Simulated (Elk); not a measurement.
# ZnS: convergence and level of theory in optics, part 3 of 3

Aim: to see which settings the spectrum of ZnS depends on, and what each costs. The cell comes from an older database entry, whose edges can differ from later determinations, mostly by under a per cent.

Elk 11.2.3 (patched build); DFT, PBE, all-electron APW+lo, Dirac cores, scalar-relativistic bands, independent-particle optical response without local fields.

So far. Step 11 (RPA with local fields): ε∞ goes from 6.17 to 5.58 and the main peak goes from 5.94 to 5.95 eV, at 9.1 times the base run's time with the bands' step included (this step alone took 2.3 min, against 1.6 s). Step 12 (RPA with local fields with scissors of 0.5 eV): ε∞ goes from 6.17 to 5.23 and the main peak goes from 5.94 to 6.45 eV, at 7.3 times the base run's time with the bands' step included (this step alone took 1.8 min, against 1.6 s).

The database entry behind the starting cell differs from later determinations by our own check (about 0.1 % short), so it need not match the best structure at ambient conditions.

## Step 13: RPA with local fields with scissors of 1 eV

Level of this step: DFT, PBE, all-electron APW+lo, Dirac cores, scalar-relativistic bands, RPA, optical limit (Elk).

The input, elk.in:

```
tasks
  320

fxctype
  1

gmaxrf
  2.0

optcomp
  1 1

xctype
  20

nempty
  12

lorbcnd
  .true.

rgkmax
  7.0

swidth
  0.0055124

wplot
  400 100 0
  0.0 0.51449

scissor
  0.036749

sppath
  './'

avec
  0.000000000000 5.106039988739 5.106039988739
  5.106039988739 0.000000000000 5.106039988739
  5.106039988739 5.106039988739 0.000000000000

atoms
  2
  'Zn.in'
  1
  0.750000000000 0.750000000000 0.750000000000   0.000 0.000 0.000
  'S.in'
  1
  0.000000000000 0.000000000000 0.000000000000   0.000 0.000 0.000

ngridk
  11 11 11
```

The run is started by

```sh
$ OMP_NUM_THREADS=4 elk
```

Log:

```text
┌─────────────────────────────────┐
│ Elk code version 11.2.3 started │
└─────────────────────────────────┘

Info(readinput): the functional depends on the density's gradient
 muffin-tin radial points multiplied by    2.00000
 (not where nrmtscf is given)

┌────────────────────┐
│ Current task : 320 │
└────────────────────┘
Info(checkmt): changed muffin-tin radius of species 1 (Zn) from   2.4000 to   2.2810
Info(checkmt): changed muffin-tin radius of species 2 (S) from   2.2000 to   2.0909

Info(findsymcrys): atomic basis shift (lattice) :
  0.2500000000      0.2500000000      0.2500000000
See GEOMETRY.OUT for new atomic positions

Info(tddftlr):
 Dielectric tensor written to EPSILON_TDDFT_ij.OUT
 Inverse written to EPSINV_TDDFT_ij.OUT
 Macroscopic part written to EPSM_TDDFT_ij.OUT
 for components
  i = 1, j = 1

 Faraday angle parameters Δδ and Δβ written to FARADAY.OUT
 MOKE Kerr angle written to KERR_TDDFT.OUT
 Magnetic linear dichroism (MLD) spectrum written to MLD.OUT

 Note that the q-vector is zero and therefore the head of the
 tensor is a 3 × 3 matrix and the wings are 3 × ngrf matrices

┌──────────────────┐
│ Elk code stopped │
└──────────────────┘
```

The job ended after 1.7 min (4 threads of Intel Xeon Platinum 8488C (Sapphire Rapids), shared host; peak memory 0.06 GiB; 6.4 min of CPU time).

Read-outs, printed or worked out from the files:

| Quantity | Value |
| --- | --- |
| electronic dielectric constant ε∞, mean over x, y and z (by symmetry where fewer were run) | 4.938 |
| main peak of Im epsilon, first axis | 6.953 eV |

The runs together. Im ε against photon energy; read off at these points:

```
photon energy (eV)  base run  RPA with local fields with scissors of 1 eV
              0.00         0                                            -
              0.50    0.0278                                       0.0136
              1.00    0.0622                                       0.0287
              1.50     0.122                                       0.0475
              2.00     0.455                                       0.0751
              2.50     0.697                                        0.130
              3.00      1.24                                        0.469
              3.50      1.96                                        0.701
              4.00      4.66                                         1.25
              4.50      5.68                                         1.95
              4.69      6.83                                         2.29
              5.00      5.17                                         4.53
              5.50      8.24                                         5.31
              6.00      12.5                                         4.88
              6.50      11.5                                         6.82
              7.00      6.02                                         9.85
              7.50      8.77                                         9.50
              8.00      7.80                                         4.57
              8.50      4.96                                         5.59
              9.00      3.38                                         6.38
              9.50      3.16                                         4.63
             10.00      2.50                                         3.51
             10.50      2.80                                         3.42
             11.00      1.92                                         2.47
             11.50      1.62                                         2.47
             12.00      1.55                                         2.14
             12.50      1.34                                         1.75
             13.00      1.15                                         1.55
             13.50     0.983                                         1.64
```

ε∞ goes from 6.17 to 4.94 and the main peak goes from 5.94 to 6.95 eV, at 7.1 times the base run's time with the bands' step included (this step alone took 1.7 min, against 1.6 s). Kernel and scissors change together here, so their effects are mixed.

## Step 14: Runs side by side

Times include the step that made the bands; memory is that of the last step alone.

Times are for 4 threads of Intel Xeon Platinum 8488C (Sapphire Rapids), shared host. Results by setting:

```
no.                                            run  electronic dielectric constant ε∞, mean over x, y and z (by symmetry where fewer were run)  main peak of Im epsilon, first axis (eV)     time  memory (GiB)
  1                          independent particles                                                                                       6.166                                     5.940     17 s          0.04
  2                            scissors of 0.25 eV                                                                                       5.954                                     6.190     17 s          0.03
  3                             scissors of 0.5 eV                                                                                       5.761                                     6.440     17 s          0.03
  4                            scissors of 0.75 eV                                                                                       5.584                                     6.690     17 s          0.04
  5                               scissors of 1 eV                                                                                       5.422                                     6.939     17 s          0.04
  6                             scissors of 1.5 eV                                                                                       5.132                                     7.439     17 s          0.04
  7                               scissors of 2 eV                                                                                       4.880                                     7.940     17 s          0.04
  8                               scissors of 3 eV                                                                                       4.465                                     8.939     17 s          0.04
  9                          RPA with local fields                                                                                       5.582                                     5.953  2.5 min          0.08
 10  RPA with local fields with scissors of 0.5 eV                                                                                       5.231                                     6.453  2.1 min          0.07
 11    RPA with local fields with scissors of 1 eV                                                                                       4.938                                     6.953    2 min          0.06
```

## Step 15: Summary of results

| Quantity | Value |
| --- | --- |
| electronic dielectric constant ε∞, mean over x, y and z (by symmetry where fewer were run) (independent particles) | 6.17 |
| main peak of Im epsilon, first axis | 5.94 eV |

In words: ε∞ moves most in “scissors of 3 eV” (-28 %), “scissors of 2 eV” (-21 %) and “RPA with local fields with scissors of 1 eV” (-20 %). On the mesh the gap is 2.10 eV and the least direct gap 2.10 eV. Across the runs of step 14 the electronic dielectric constant ε∞, mean over x, y and z (by symmetry where fewer were run) runs from 4.46 (scissors of 3 eV) to 6.17 (independent particles), while the wall time spans a factor of 9.1. In the base spectrum excitons and phonon-assisted transitions are missing, and so are local fields; PBE gaps are as a rule too small, which pulls the onset down and ε∞ up. The sum runs over mesh points, so small or evenly spaced maxima can still be ripples of the mesh.

[Machine, clock and banner lines and Python warnings are left out of the logs.]

[Logs are printed without paths, hosts, clocks, repeated set-up lines and the standing remarks that a program may print on its own settings, such as how far it seeks lower states.]

[Hosts, paths, dates, database ids (printed as entryN), source tags and the programs' standing remarks are cut or masked in the printed files.]
